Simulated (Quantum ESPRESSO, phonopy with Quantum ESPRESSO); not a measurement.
**SiC (Moissanite 3C): the LO frequency by hand**

How high does the longitudinal optical mode of SiC (Moissanite 3C) lie, given the transverse one, the Born charge and ε∞?

Calculated with Quantum ESPRESSO 7.5; DFT LDA, scalar-relativistic, plane waves, PseudoDojo norm-conserving pseudopotentials.

## (1) Set-up

The structure is cubic, space group F-43m (No. 216). Conventional cell: a = 4.326 Å, b = 4.326 Å, c = 4.326 Å, α = 90.00°, β = 90.00°, γ = 90.00°. Si has 4 C at 1.87 Å nearest. C has 4 Si at 1.87 Å nearest. Farther neighbours are not listed.

Coordinates:

```cif
data_structure
_symmetry_space_group_name_H-M 'P 1'
_symmetry_Int_Tables_number 1
_cell_length_a 3.0587
_cell_length_b 3.0587
_cell_length_c 3.0587
_cell_angle_alpha 60.000
_cell_angle_beta 60.000
_cell_angle_gamma 60.000
_cell_volume 20.23
loop_
_atom_site_label
_atom_site_type_symbol
_atom_site_fract_x
_atom_site_fract_y
_atom_site_fract_z
_atom_site_occupancy
Si1 Si 0.00000 0.00000 0.00000 1
C2 C 0.25000 0.25000 0.25000 1
```

This is the cell after its relaxation at this level of theory, not the database cell from which that began.

## (2) What the response run gave

A linear-response run on the relaxed cell, with the response to an electric field; only its zone-centre results are used. Cutoff 82 Ry, k mesh 10×10×10.

The program printed:

```text
[banners, grids, parts of the stress and lines that vanish by symmetry left out]
Program PHONON v.7.5
     Reading xml data from directory:

[...]
Exchange-correlation= PW
                           (   1   4   0   0   0   0   0)
[...]
(   3 q-points):
[...]
kinetic-energy cut-off    =      82.0000  Ry
     charge density cut-off    =     328.0000  Ry
     convergence threshold     =      1.0E-18
[...]
Exchange-correlation= PW
                           (   1   4   0   0   0   0   0)
[...]
q = (   0.0000000   0.0000000   0.0000000 )
     25 Sym.Ops. (with q -> -q+G )
     G cutoff =  277.5696  (  13731 G-vectors)     FFT grid: ( 36, 36, 36)
     number of k points=    47
[...]
Mode symmetry, T_d (-43m)  point group:
[...]
Dielectric constant
[...]
End of electric fields calculation
          Dielectric constant in cartesian axis
          (       6.907788214      -0.000000000       0.000000000 )
          (      -0.000000000       6.907788214      -0.000000000 )
          (      -0.000000000      -0.000000000       6.907788214 )
          Effective charges (d Force / dE) in cartesian axis without acoustic sum rule applied (asr)
           atom    1  Si    Mean Z*:        2.72025
      Ex  (        2.72025        0.00000       -0.00000 )
      Ey  (        0.00000        2.72025       -0.00000 )
      Ez  (       -0.00000       -0.00000        2.72025 )
           atom    2  C     Mean Z*:       -2.72762
      Ex  (       -2.72762       -0.00000        0.00000 )
      Ey  (       -0.00000       -2.72762        0.00000 )
      Ez  (        0.00000        0.00000       -2.72762 )
          Effective charges Sum: Mean:       -0.00737
[...]
Effective charges (d Force / dE) in cartesian axis with asr applied:
           atom    1  Si    Mean Z*:        2.72393
[...]
atom    2  C     Mean Z*:       -2.72393
[...]
Representation #   1 modes #   1   2   3
[...]
End of self-consistent calculation
     Convergence has been achieved
     Representation #   2 modes #   4   5   6
[...]
End of self-consistent calculation
     Convergence has been achieved
[...]
Dielectric constant in cartesian axis
          (       6.907788214      -0.000000000       0.000000000 )
          (      -0.000000000       6.907788214      -0.000000000 )
          (      -0.000000000      -0.000000000       6.907788214 )
          Effective charges (d Force / dE) in cartesian axis without acoustic sum rule applied (asr)
           atom    1  Si    Mean Z*:        2.72025
[...]
q = (    0.000000000   0.000000000   0.000000000 )
[...]
freq (    1) =       0.030217 [THz] =       1.007946 [cm-1]
     freq (    2) =       0.030217 [THz] =       1.007946 [cm-1]
     freq (    3) =       0.030217 [THz] =       1.007946 [cm-1]
     freq (    4) =      23.927088 [THz] =     798.121758 [cm-1]
     freq (    5) =      23.927088 [THz] =     798.121758 [cm-1]
     freq (    6) =      23.927088 [THz] =     798.121758 [cm-1]
[...]
Mode symmetry, T_d (-43m)  point group:
     freq (   1-   3) =          1.0  [cm-1]   --> T_2  G_15 P_4   I+R
     freq (   4-   6) =        798.1  [cm-1]   --> T_2  G_15 P_4   I+R
[...]
Mode symmetry, C_3v (3m)   point group:
[...]
Representation #   1 mode #   1
[...]
End of self-consistent calculation
     Convergence has been achieved
     Representation #   2 mode #   2
[...]
End of self-consistent calculation
     Convergence has been achieved
     Representation #   3 modes #   3   4
[...]
Convergence has been achieved
     Representation #   4 modes #   5   6
[...]
Convergence has been achieved
[...]
q = (    0.353553391  -0.353553391   0.353553391 )
[...]
freq (    1) =       7.810162 [THz] =     260.518951 [cm-1]
     freq (    2) =       7.810162 [THz] =     260.518951 [cm-1]
     freq (    3) =      18.456751 [THz] =     615.650931 [cm-1]
     freq (    4) =      23.168611 [THz] =     772.821678 [cm-1]
     freq (    5) =      23.168611 [THz] =     772.821678 [cm-1]
     freq (    6) =      25.235008 [THz] =     841.749269 [cm-1]
[...]
Mode symmetry, C_3v (3m)   point group:
     freq (   1-   2) =        260.5  [cm-1]   --> E    L_3
     freq (   3-   3) =        615.7  [cm-1]   --> A_1  L_1
     freq (   4-   5) =        772.8  [cm-1]   --> E    L_3
     freq (   6-   6) =        841.7  [cm-1]   --> A_1  L_1
[...]
Mode symmetry, D_2d (-42m) point group:
[...]
Representation #   1 mode #   1
[...]
Convergence has been achieved
     Representation #   2 mode #   2
[...]
Convergence has been achieved
     Representation #   3 modes #   3   4
[...]
End of self-consistent calculation
     Convergence has been achieved
     Representation #   4 modes #   5   6
[...]
End of self-consistent calculation
     Convergence has been achieved
[...]
q = (    0.000000000  -0.707106781   0.000000000 )
[...]
freq (    1) =      10.982724 [THz] =     366.344243 [cm-1]
     freq (    2) =      10.982724 [THz] =     366.344243 [cm-1]
     freq (    3) =      19.028336 [THz] =     634.716971 [cm-1]
     freq (    4) =      23.046017 [THz] =     768.732367 [cm-1]
     freq (    5) =      23.046017 [THz] =     768.732367 [cm-1]
     freq (    6) =      24.898662 [THz] =     830.529956 [cm-1]
[...]
Mode symmetry, D_2d (-42m) point group:
     freq (   1-   2) =        366.3  [cm-1]   --> E    X_5  W_3
     freq (   3-   3) =        634.7  [cm-1]   --> B_2  X_3  W_2
     freq (   4-   5) =        768.7  [cm-1]   --> E    X_5  W_3
     freq (   6-   6) =        830.5  [cm-1]   --> A_1  X_1  W_1

   JOB DONE.
```

| quantity | value |
| --- | --- |
| cell volume Ω (Å³) | 20.234 |
| mass of Si (u) | 28.085 |
| mass of C (u) | 12.011 |
| Born charge of Si, raw (e) | 2.720 |
| Born charge of C, raw (e) | -2.728 |
| ε∞ | 6.908 |
| ω(TO) after the sum rule (cm⁻¹) | 798.1 |

## (3) The calculation

The charges must sum to zero over the cell; taking off their mean, -0.004 e, leaves Z* = 2.724 e on Si. In the polar mode Si moves against C, so the reduced mass is μ = 28.09 × 12.01 / 40.10 = 8.413 u.

A longitudinal wave builds up a field that adds to the restoring force: ω(LO)² = ω(TO)² + 4π Z*² / (μ Ω ε∞), in Hartree atomic units. With μ = 15336 electron masses and Ω = 136.54 bohr³ the second term is 6.4457e-06 Ha², or 310482 cm⁻² (1 Ha = 219474.6 cm⁻¹).

So ω(LO) = √(636996 + 310482) = 973.4 cm⁻¹, and by the Lyddane-Sachs-Teller relation ε₀ = ε∞ (ω(LO)/ω(TO))² = 10.27.

## (4) Check against the program

The analysis program adds the same non-analytic term to the full matrix, here for q along (1 0 0).

The program printed:

```text
[banner, memory and clock lines left out]
Program DYNMAT v.7.5

     Reading Dynamical Matrix from file x.dyn1
     ...Force constants read
     ...epsilon and Z* read

     Polarizability (A^3 units)
     multiply by 0.336784 for Clausius-Mossotti correction
         9.512400   -0.000000   -0.000000
        -0.000000    9.512400   -0.000000
         0.000000   -0.000000    9.512400

     IR activities are in (D/A)^2/amu units

# mode   [cm-1]    [THz]      IR
    1      0.00    0.0000    0.0000
    2      0.00    0.0000    0.0000
    3      0.00    0.0000    0.0000
    4    798.12   23.9270   20.3474
    5    798.12   23.9270   20.3474
    6    973.39   29.1815   20.3474
```

ε₀ comes from the program's run without a direction of q.

| quantity | by hand | program |
| --- | --- | --- |
| ω(LO) (cm⁻¹) | 973.4 | 973.4 |
| ε₀ | 10.27 | 10.27 |

## (5) Outcome

* TO mode: 798.1 cm⁻¹
* LO mode: 973.4 cm⁻¹
* static dielectric constant: 10.27

In words: The LO mode of SiC (Moissanite 3C) lies at 973 cm⁻¹, 175 cm⁻¹ above the TO mode; the formula meets the program within 0.1 cm⁻¹, as it must for a cubic crystal with one polar mode. ω(LO)² − ω(TO)² goes with Z*²/ε∞: an error of 5 % in ε∞ would move the LO mode by 7.6 cm⁻¹, and semilocal functionals tend to overestimate ε∞. These are harmonic values at zero temperature, at the volume of this functional, for the structure held cubic; stability elsewhere in the zone is no part of this calculation.

Wall times in the study that this comes from, which may hold more runs than are used here (LDA, SiC, 2 atoms, k-mesh 10×10×10, cutoff 82 Ry), on shared hosts:

| program | run | q-mesh | hardware | runs | wall time |
| --- | --- | --- | --- | --- | --- |
| Quantum ESPRESSO's pw.x | SCF | – | 4 MPI ranks of Arm Neoverse V1 | 1 | 5.5 s |
| Quantum ESPRESSO's ph.x | phonons by linear response | 2×2×2 | 4 MPI ranks of Arm Neoverse V1 | 1 | 2.8 min |
| Quantum ESPRESSO's dynmat.x | zone-centre modes, IR and Raman | – | 1 thread of Arm Neoverse V1 | 2 | 0.45 s each |

Each time is that of one step. Some steps read the files of earlier runs, which need not all be listed here.

[Host names and launcher messages were left out of these logs when they were recorded.]

[Logs are printed without paths, hosts, clocks, repeated set-up lines and the standing remarks that a program may print on its own settings, such as how far it seeks lower states.]

[Hosts, paths, dates, database ids (printed as entryN), source tags and the programs' standing remarks are cut or masked in the printed files.]
